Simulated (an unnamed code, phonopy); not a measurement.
## TlBr: energy less the reference against volume, fitted and tested on a withheld row

System: TlBr, 1 Tl and 1 Br in the cell, space group Pm-3m. From the study “TlBr (Pm-3m): a volume series of phonon spectra”.

Method: DFT PBE, scalar-relativistic, plane waves, PAW (unnamed code). Settings shared by all rows: cutoff 420 eV. Imaginary modes appear at V/V0 = 1, 1.015, 1.03 and 1.05, so too few stable volumes remain for a free-energy fit.

Computed values, one withheld:

| volume (Å³/atom) | energy less the reference (meV/atom) |
| --- | --- |
| 32.286 | 1.948 |
| 32.786 | ? |
| 33.285 | 0.000 |
| 33.784 | 0.452 |
| 34.283 | 1.741 |
| 34.949 | 4.638 |

**Question.** Fit the rows given and predict the energy less the reference at volume = 32.786 Å³/atom.

**Law.** Energy against volume follows the Birch–Murnaghan form, which is a polynomial in the Eulerian strain: second order (which fixes B′ at 4), a parabola in t = (V/33.784)^(−2/3) − 1. In symbols, E = c0 + c1 t + c2 t², with energy less the reference in meV/atom.

**Fit.** Least squares on 5 rows gives c0 = 0.44881, c1 = -88.1255 and c2 = 4457.86.

| volume (Å³/atom) | t | computed | fit | computed − fit |
| --- | --- | --- | --- | --- |
| 32.286 | 0.030697 | 1.948 | 1.9444 | 0.0036 |
| 33.285 | 0.0099697 | 0.000 | 0.0133 | -0.0133 |
| 33.784 | 0 | 0.452 | 0.4488 | 0.0032 |
| 34.283 | -0.0097272 | 1.741 | 1.7278 | 0.0132 |
| 34.949 | -0.022348 | 4.638 | 4.6447 | -0.0067 |

The slope vanishes at t = 0.009884, so the minimum lies at V = 33.784 × (1 + t)^(−3/2) = 33.29 Å³/atom. There B = V d²E/dV² = (4/9)(1 + t)² (d²E/dt²) / V = 19.5 GPa.

**Prediction.** At volume = 32.786 Å³/atom, t = 0.020192, so the law predicts 0.4869 meV/atom. The computed value is 0.473 meV/atom, 0.0139 below the prediction. The row lies between fitted rows, so this is an interpolation. The miss is 1.5 times the rms residual of the fit, 0.0092.

Measured cost of this study's runs, whether or not they are used above (unnamed code, PBE, TlBr, 2 atoms, cutoff 420 eV), all on 2 threads of Arm Neoverse V1, shared host:

| run | k-mesh | q-mesh | runs | wall time |
| --- | --- | --- | --- | --- |
| SCF | 4×4×4 | – | 1 | 1.1 s |
| cell relaxation | 8×8×8 | – | 2 | 3.5 to 6.2 s each |
| DFPT phonons | 8×8×8 | 4×4×4 | 6 | 4.3 to 4.7 min each |
| SCF | 8×8×8 | – | 5 | 1.2 to 3.1 s each |

[Hosts, paths, dates, database ids (printed as entryN), source tags and the programs' standing remarks are cut or masked in the printed files.]

[A step with changed settings may run another functional than the one named; its input shows which.]
